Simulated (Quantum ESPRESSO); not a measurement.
# Magnetic state of MnS2 (Hauerite) from several starts, part 2 of 2

Does MnS2 (Hauerite) prefer parallel or opposed moments?

Quantum ESPRESSO 7.5; LDA; plane waves with GBRV 1.5 LDA potentials, no spin-orbit coupling.

So far, absolute magnetization (μB): step 2 (run 1 (ferro ++++)) 18.5; step 3 (start 2: antiferro ++−−) 17.5.

**4. Run 3, typed as ferri +++−**

File pw.in:

```
&CONTROL
  calculation = 'scf'
  prefix = 'pwscf'
  outdir = './tmp'
  pseudo_dir = './pseudo'
  disk_io = 'nowf'
/
&SYSTEM
  ibrav = 0
  celldm(1) = 8
  nat = 12
  ntyp = 3
  ecutwfc = 40
  ecutrho = 280
  nbnd = 74
  occupations = 'smearing'
  smearing = 'fd'
  degauss = 0.00367493
  nspin = 2
  starting_magnetization(1) = 0.3
  starting_magnetization(2) = -0.3
  starting_magnetization(3) = 0
/
&ELECTRONS
  conv_thr = 2.4d-08
  electron_maxstep = 150
  mixing_beta = 0.3
/
ATOMIC_SPECIES
Mn1    54.9380 mn_lda_v1.5.uspp.F.UPF
Mn2    54.9380 mn_lda_v1.5.uspp.F.UPF
S      32.0600 s_lda_v1.4.uspp.F.UPF
CELL_PARAMETERS alat
   1.4402075227304    0.0000000000000    0.0000000000000
   0.0000000000000    1.4402075227304    0.0000000000000
   0.0000000000000    0.0000000000000    1.4402075227304
ATOMIC_POSITIONS crystal
Mn1     0.0000000000    0.0000000000    0.0000000000
Mn1     0.5000000000    0.0000000000    0.5000000000
Mn1     0.5000000000    0.5000000000    0.0000000000
Mn2     0.0000000000    0.5000000000    0.5000000000
S       0.4012000000    0.4012000000    0.4012000000
S       0.0988000000    0.5988000000    0.9012000000
S       0.9012000000    0.0988000000    0.5988000000
S       0.5988000000    0.9012000000    0.0988000000
S       0.5988000000    0.5988000000    0.5988000000
S       0.9012000000    0.4012000000    0.0988000000
S       0.0988000000    0.9012000000    0.4012000000
S       0.4012000000    0.0988000000    0.9012000000
K_POINTS automatic
4 4 4 0 0 0
```

The run is started by

```bash
$ OMP_NUM_THREADS=1 mpirun -n 4 pw.x -nk 4 -in pw.in > pw.out
```

Output:

```text
     [... lines left out ...]
Program PWSCF v.7.5 starts
     [... lines left out ...]
     number of atoms/cell      =           12
     [... lines left out ...]
     number of electrons       =       108.00
     number of Kohn-Sham states=           74
     kinetic-energy cutoff     =      40.0000  Ry
     charge density cutoff     =     280.0000  Ry
     scf convergence threshold =      2.4E-08
     [... lines left out ...]
      6 Sym. Ops., with inversion, found ( 4 have fractional translation)
     [... lines left out ...]
     number of k points=    14  Fermi-Dirac smearing, width (Ry)=  0.0037
     [... lines left out ...]
     iteration # 12     ecut=    40.00 Ry     beta= 0.30
     [... lines left out ...]
     Magnetic moment per site  (integrated on atomic sphere of radius R)
     atom   1 (R=0.252)  charge= 13.2101  magn=  4.0644
     atom   2 (R=0.252)  charge= 13.2101  magn=  4.0644
     atom   3 (R=0.252)  charge= 13.2101  magn=  4.0644
     atom   4 (R=0.252)  charge= 13.2278  magn= -3.8969
     atom   5 (R=0.203)  charge=  3.1301  magn=  0.0283
     atom   6 (R=0.203)  charge=  3.1301  magn=  0.0283
     atom   7 (R=0.203)  charge=  3.1301  magn=  0.0283
     atom   8 (R=0.203)  charge=  3.1346  magn=  0.0614
     atom   9 (R=0.203)  charge=  3.1301  magn=  0.0283
     atom  10 (R=0.203)  charge=  3.1301  magn=  0.0283
     atom  11 (R=0.203)  charge=  3.1301  magn=  0.0283
     atom  12 (R=0.203)  charge=  3.1346  magn=  0.0614
     [... lines left out ...]
     the Fermi energy is     8.5555 ev
!    total energy              =   -1037.63062237 Ry
     estimated scf accuracy    <          4.7E-09 Ry
     smearing contrib. (-TS)   =      -0.00279305 Ry
     [... lines left out ...]
     total magnetization       =     9.55 Bohr mag/cell
     absolute magnetization    =    17.86 Bohr mag/cell
     convergence has been achieved in  12 iterations
```

It took 2.1 min on 4 MPI ranks of Arm Neoverse V1, shared host; peak memory 1.1 GiB; 8.3 min of CPU time.

Spin moment in the atom's sphere by atom:

```csv
atom,spin moment in the atom's sphere (μB)
Mn1,4.06
Mn2,4.06
Mn3,4.06
Mn4,-3.90
S5,0.03
S6,0.03
S7,0.03
S8,0.06
S9,0.03
S10,0.03
S11,0.03
S12,0.06
```

Read from the output:

```yaml
smearing_term_ts: 0.03800 eV
magnetization: 9.555 μB
absolute_magnetization: 17.86 μB
final_state: ferrimagnetic
```

**5. Energies of the orders**

An order is kept where moments of 0.15 μB or more survive with the typed signs; meshes match where a doubled cell samples the same k points as the first cell.

Ferrimagnetic means that a moment over 0.15 μB on a transition or rare-earth metal, induced ones included, opposes the net moment. Orders:

```csv
start,final state,typed order kept,energy over the lowest (meV a seeded atom),largest site moment (μB),net moment (μB a cell of the first run),mesh matched,CPU time (s)
ferro ++++,ferromagnetic,yes,185.4,4.061,18.47,yes,434.2
antiferro ++--,antiferromagnetic,yes,0,3.998,0,yes,965.4
ferri +++-,ferrimagnetic,yes,46.75,4.064,9.555,yes,500.2
```

**6. The lowest state again, with its states saved**

pw.in: that of step 4 with these lines changed.

```diff
@@ -5,3 +5,3 @@
   pseudo_dir = './pseudo'
-  disk_io = 'nowf'
+  disk_io = 'low'
 /
@@ -39,3 +39,3 @@
 Mn1     0.5000000000    0.0000000000    0.5000000000
-Mn1     0.5000000000    0.5000000000    0.0000000000
+Mn2     0.5000000000    0.5000000000    0.0000000000
 Mn2     0.0000000000    0.5000000000    0.5000000000
```

Output:

```text
     [... lines left out ...]
Program PWSCF v.7.5 starts
     [... lines left out ...]
     number of atoms/cell      =           12
     [... lines left out ...]
     number of electrons       =       108.00
     number of Kohn-Sham states=           74
     kinetic-energy cutoff     =      40.0000  Ry
     charge density cutoff     =     280.0000  Ry
     scf convergence threshold =      2.4E-08
     [... lines left out ...]
      4 Sym. Ops., with inversion, found ( 2 have fractional translation)
     [... lines left out ...]
     number of k points=    30  Fermi-Dirac smearing, width (Ry)=  0.0037
     [... lines left out ...]
     iteration # 12     ecut=    40.00 Ry     beta= 0.30
     [... lines left out ...]
     Magnetic moment per site  (integrated on atomic sphere of radius R)
     atom   1 (R=0.252)  charge= 13.2181  magn=  3.9982
     atom   2 (R=0.252)  charge= 13.2181  magn=  3.9982
     atom   3 (R=0.252)  charge= 13.2182  magn= -3.9982
     atom   4 (R=0.252)  charge= 13.2182  magn= -3.9982
     atom   5 (R=0.203)  charge=  3.1298  magn= -0.0202
     atom   6 (R=0.203)  charge=  3.1298  magn= -0.0202
     atom   7 (R=0.203)  charge=  3.1298  magn=  0.0202
     atom   8 (R=0.203)  charge=  3.1298  magn=  0.0202
     atom   9 (R=0.203)  charge=  3.1298  magn= -0.0202
     atom  10 (R=0.203)  charge=  3.1298  magn= -0.0202
     atom  11 (R=0.203)  charge=  3.1298  magn=  0.0202
     atom  12 (R=0.203)  charge=  3.1298  magn=  0.0202
     [... lines left out ...]
     the Fermi energy is     8.5482 ev
!    total energy              =   -1037.64436777 Ry
     estimated scf accuracy    <          6.0E-09 Ry
     smearing contrib. (-TS)   =      -0.00145980 Ry
     [... lines left out ...]
     total magnetization       =     0.00 Bohr mag/cell
     absolute magnetization    =    17.51 Bohr mag/cell
     convergence has been achieved in  12 iterations
```

The job ended after 4 min (4 MPI ranks; peak memory 1.4 GiB).

Numbers from this step:

```
smearing term TS       : 0.01986 eV
magnetization          : 0 μB
absolute magnetization : 17.51 μB
final state            : antiferromagnetic
largest moment         : 3.998 μB
```

**7. Another way to count moments**

projwfc.x projects the saved states on orthogonalised atomic orbitals of the pseudopotential files.

Output:

```text
[banner, memory and clock lines left out]
Program PROJWFC v.7.5 starts

     [... lines left out ...]
     IMPORTANT: XC functional enforced from input :
     Exchange-correlation= PZ
                           (   1   1   0   0   0   0   0)
     Any further DFT definition will be discarded
     Please, verify this is what you really want

     G-vector sticks info

     Check: negative core charge=   -0.000027

     negative rho (up, down):  6.011E-04 6.012E-04

     Gaussian broadening (read from input): ngauss,degauss=   0    0.010000

     Calling projwave ....

  Problem Sizes
  natomwfc =           84
  nbnd     =           74
  nkstot   =           60
  npwx     =         6619
  nkb      =          216

     Atomic states used for projection
     (read from pseudopotential files):

     state #   1: atom   1 (Mn1), wfc  1 (l=0 m= 1)
     state #   2: atom   1 (Mn1), wfc  2 (l=1 m= 1)
     state #   3: atom   1 (Mn1), wfc  2 (l=1 m= 2)
     state #   4: atom   1 (Mn1), wfc  2 (l=1 m= 3)
     state #   5: atom   1 (Mn1), wfc  3 (l=0 m= 1)
     state #   6: atom   1 (Mn1), wfc  4 (l=2 m= 1)
     state #   7: atom   1 (Mn1), wfc  4 (l=2 m= 2)
     state #   8: atom   1 (Mn1), wfc  4 (l=2 m= 3)
     state #   9: atom   1 (Mn1), wfc  4 (l=2 m= 4)
     state #  10: atom   1 (Mn1), wfc  4 (l=2 m= 5)
     state #  11: atom   1 (Mn1), wfc  5 (l=1 m= 1)
     state #  12: atom   1 (Mn1), wfc  5 (l=1 m= 2)
     state #  13: atom   1 (Mn1), wfc  5 (l=1 m= 3)
     state #  14: atom   2 (Mn1), wfc  1 (l=0 m= 1)
[...]
state #  41: atom   4 (Mn2), wfc  2 (l=1 m= 1)
     state #  42: atom   4 (Mn2), wfc  2 (l=1 m= 2)
     state #  43: atom   4 (Mn2), wfc  2 (l=1 m= 3)
     state #  44: atom   4 (Mn2), wfc  3 (l=0 m= 1)
     state #  45: atom   4 (Mn2), wfc  4 (l=2 m= 1)
     state #  46: atom   4 (Mn2), wfc  4 (l=2 m= 2)
     state #  47: atom   4 (Mn2), wfc  4 (l=2 m= 3)
     state #  48: atom   4 (Mn2), wfc  4 (l=2 m= 4)
     state #  49: atom   4 (Mn2), wfc  4 (l=2 m= 5)
     state #  50: atom   4 (Mn2), wfc  5 (l=1 m= 1)
     state #  51: atom   4 (Mn2), wfc  5 (l=1 m= 2)
     state #  52: atom   4 (Mn2), wfc  5 (l=1 m= 3)
     state #  53: atom   5 (S  ), wfc  1 (l=0 m= 1)
     state #  54: atom   5 (S  ), wfc  2 (l=1 m= 1)
     state #  55: atom   5 (S  ), wfc  2 (l=1 m= 2)
     state #  56: atom   5 (S  ), wfc  2 (l=1 m= 3)
     state #  57: atom   6 (S  ), wfc  1 (l=0 m= 1)
     state #  58: atom   6 (S  ), wfc  2 (l=1 m= 1)
     state #  59: atom   6 (S  ), wfc  2 (l=1 m= 2)
     state #  60: atom   6 (S  ), wfc  2 (l=1 m= 3)
     state #  61: atom   7 (S  ), wfc  1 (l=0 m= 1)
     state #  62: atom   7 (S  ), wfc  2 (l=1 m= 1)
     state #  63: atom   7 (S  ), wfc  2 (l=1 m= 2)
     state #  64: atom   7 (S  ), wfc  2 (l=1 m= 3)
     state #  65: atom   8 (S  ), wfc  1 (l=0 m= 1)
     state #  66: atom   8 (S  ), wfc  2 (l=1 m= 1)
[...]
state #  73: atom  10 (S  ), wfc  1 (l=0 m= 1)
     state #  74: atom  10 (S  ), wfc  2 (l=1 m= 1)
     state #  75: atom  10 (S  ), wfc  2 (l=1 m= 2)
     state #  76: atom  10 (S  ), wfc  2 (l=1 m= 3)
     state #  77: atom  11 (S  ), wfc  1 (l=0 m= 1)
     state #  78: atom  11 (S  ), wfc  2 (l=1 m= 1)
     state #  79: atom  11 (S  ), wfc  2 (l=1 m= 2)
     state #  80: atom  11 (S  ), wfc  2 (l=1 m= 3)
     state #  81: atom  12 (S  ), wfc  1 (l=0 m= 1)
     state #  82: atom  12 (S  ), wfc  2 (l=1 m= 1)
     state #  83: atom  12 (S  ), wfc  2 (l=1 m= 2)
     state #  84: atom  12 (S  ), wfc  2 (l=1 m= 3)

 [... projections of the bands left out ...]

Lowdin Charges:

     Atom #   1: total charge =  15.2854, s =  2.5591, p =  7.2633, d =  5.4630,
                 spin up      =   9.8052, s =  1.3005,
                 spin up      =   9.8052, p =  3.6486, pz=  1.2167, px=  1.2168, py=  1.2152,
                 spin up      =   9.8052, d =  4.8561, dz2=  0.9615, dxz=  0.9793, dyz=  0.9766, dx2-y2=  0.9614, dxy=  0.9772,
                 spin down    =   5.4802, s =  1.2586,
[...]
spin down    =   5.4802, s =  1.2586,
                 spin down    =   5.4802, p =  3.6147, pz=  1.2043, px=  1.2041, py=  1.2063,
                 spin down    =   5.4802, d =  0.6069, dz2=  0.1612, dxz=  0.0769, dyz=  0.0966, dx2-y2=  0.1711, dxy=  0.1012,
                 polarization =   4.3249, s =  0.0419, p =  0.0339, d =  4.2492,
     Atom #   3: total charge =  15.2854, s =  2.5591, p =  7.2633, d =  5.4630,
                 spin up      =   5.4803, s =  1.2586,
                 spin up      =   5.4803, p =  3.6147, pz=  1.2043, px=  1.2041, py=  1.2063,
                 spin up      =   5.4803, d =  0.6069, dz2=  0.1612, dxz=  0.0769, dyz=  0.0966, dx2-y2=  0.1711, dxy=  0.1012,
                 spin down    =   9.8052, s =  1.3005,
                 spin down    =   9.8052, p =  3.6486, pz=  1.2167, px=  1.2168, py=  1.2152,
                 spin down    =   9.8052, d =  4.8561, dz2=  0.9615, dxz=  0.9793, dyz=  0.9766, dx2-y2=  0.9614, dxy=  0.9772,
                 polarization =  -4.3249, s = -0.0419, p = -0.0339, d = -4.2492,
     Atom #   4: total charge =  15.2854, s =  2.5591, p =  7.2633, d =  5.4630,
                 spin up      =   5.4803, s =  1.2586,
                 spin up      =   5.4803, p =  3.6147, pz=  1.2043, px=  1.2041, py=  1.2063,
                 spin up      =   5.4803, d =  0.6069, dz2=  0.1612, dxz=  0.0769, dyz=  0.0966, dx2-y2=  0.1711, dxy=  0.1012,
                 spin down    =   9.8052, s =  1.3005,
                 spin down    =   9.8052, p =  3.6486, pz=  1.2167, px=  1.2168, py=  1.2152,
                 spin down    =   9.8052, d =  4.8561, dz2=  0.9615, dxz=  0.9793, dyz=  0.9766, dx2-y2=  0.9614, dxy=  0.9772,
                 polarization =  -4.3249, s = -0.0419, p = -0.0339, d = -4.2492,
     Atom #   5: total charge =   5.7954, s =  1.6125, p =  4.1829, d =  0.0000,
                 spin up      =   2.8822, s =  0.8026,
                 spin up      =   2.8822, p =  2.0796, pz=  0.6913, px=  0.6912, py=  0.6971,
                 spin up      =   2.8822, d =  0.0000, dz2=  0.0000, dxz=  0.0000, dyz=  0.0000, dx2-y2=  0.0000, dxy=  0.0000,
                 spin down    =   2.9132, s =  0.8099,
                 spin down    =   2.9132, p =  2.1033, pz=  0.7036, px=  0.7023, py=  0.6974,
                 spin down    =   2.9132, d =  0.0000, dz2=  0.0000, dxz=  0.0000, dyz=  0.0000, dx2-y2=  0.0000, dxy=  0.0000,
                 polarization =  -0.0310, s = -0.0073, p = -0.0237, d =  0.0000,
     Atom #   6: total charge =   5.7954, s =  1.6125, p =  4.1829, d =  0.0000,
                 spin up      =   2.8822, s =  0.8026,
                 spin up      =   2.8822, p =  2.0796, pz=  0.6913, px=  0.6912, py=  0.6971,
                 spin up      =   2.8822, d =  0.0000, dz2=  0.0000, dxz=  0.0000, dyz=  0.0000, dx2-y2=  0.0000, dxy=  0.0000,
                 spin down    =   2.9132, s =  0.8099,
                 spin down    =   2.9132, p =  2.1033, pz=  0.7036, px=  0.7023, py=  0.6974,
                 spin down    =   2.9132, d =  0.0000, dz2=  0.0000, dxz=  0.0000, dyz=  0.0000, dx2-y2=  0.0000, dxy=  0.0000,
                 polarization =  -0.0310, s = -0.0073, p = -0.0237, d =  0.0000,
     Atom #   7: total charge =   5.7954, s =  1.6125, p =  4.1829, d =  0.0000,
                 spin up      =   2.9132, s =  0.8099,
                 spin up      =   2.9132, p =  2.1033, pz=  0.7036, px=  0.7023, py=  0.6974,
                 spin up      =   2.9132, d =  0.0000, dz2=  0.0000, dxz=  0.0000, dyz=  0.0000, dx2-y2=  0.0000, dxy=  0.0000,
                 spin down    =   2.8822, s =  0.8026,
                 spin down    =   2.8822, p =  2.0796, pz=  0.6913, px=  0.6912, py=  0.6971,
                 spin down    =   2.8822, d =  0.0000, dz2=  0.0000, dxz=  0.0000, dyz=  0.0000, dx2-y2=  0.0000, dxy=  0.0000,
                 polarization =   0.0310, s =  0.0073, p =  0.0237, d =  0.0000,
     Atom #   8: total charge =   5.7954, s =  1.6125, p =  4.1829, d =  0.0000,
                 spin up      =   2.9132, s =  0.8099,
                 spin up      =   2.9132, p =  2.1033, pz=  0.7036, px=  0.7023, py=  0.6974,
                 spin up      =   2.9132, d =  0.0000, dz2=  0.0000, dxz=  0.0000, dyz=  0.0000, dx2-y2=  0.0000, dxy=  0.0000,
                 spin down    =   2.8822, s =  0.8026,
                 spin down    =   2.8822, p =  2.0796, pz=  0.6913, px=  0.6912, py=  0.6971,
                 spin down    =   2.8822, d =  0.0000, dz2=  0.0000, dxz=  0.0000, dyz=  0.0000, dx2-y2=  0.0000, dxy=  0.0000,
                 polarization =   0.0310, s =  0.0073, p =  0.0237, d =  0.0000,
     Atom #   9: total charge =   5.7954, s =  1.6125, p =  4.1829, d =  0.0000,
                 spin up      =   2.8822, s =  0.8026,
                 spin up      =   2.8822, p =  2.0796, pz=  0.6913, px=  0.6912, py=  0.6971,
                 spin up      =   2.8822, d =  0.0000, dz2=
```

Run time: 5.7 s. Hardware: 4 MPI ranks; peak memory 0.49 GiB.

```csv
atom,moment in the sphere (μB),Löwdin moment (μB),Löwdin charge (e)
Mn1,3.998,4.325,15.285
Mn2,3.998,4.325,15.285
Mn3,-3.998,-4.325,15.285
Mn4,-3.998,-4.325,15.285
S5,-0.020,-0.031,5.795
S6,-0.020,-0.031,5.795
S7,0.020,0.031,5.795
S8,0.020,0.031,5.795
S9,-0.020,-0.031,5.795
S10,-0.020,-0.031,5.795
S11,0.020,0.031,5.795
S12,0.020,0.031,5.795
```

**8. What came out**

```
lowest state found      : antiferromagnetic (from antiferro ++--)
largest site moment     : 4.00 μB
next state with moments : ferrimagnetic, 46.8 meV a seeded atom higher
```

**Reading.** The largest moment reads 4.00 μB in the sphere and 4.32 μB by Löwdin projection; a site moment hangs on how space is shared out. This is the lowest of 3 collinear or spinless starts, no proof of the ground state. No Hubbard term acts here. In such compounds local and semilocal functionals without one often delocalise the d electrons, and can shrink or lose moments and miss the size, sign and order of the couplings.

[Logs and program files are shortened in this print: banners, set-up blocks, solver, clock and traceback lines can be left out without a mark of their own.]

[Logs are printed without paths, hosts, clocks, repeated set-up lines and the standing remarks that a program may print on its own settings, such as how far it seeks lower states.]

[Hosts, paths, dates, database ids (printed as entryN), source tags and the programs' standing remarks are cut or masked in the printed files.]

[Where a cell is said to come from a database of computed structures, the database is the Materials Project.]
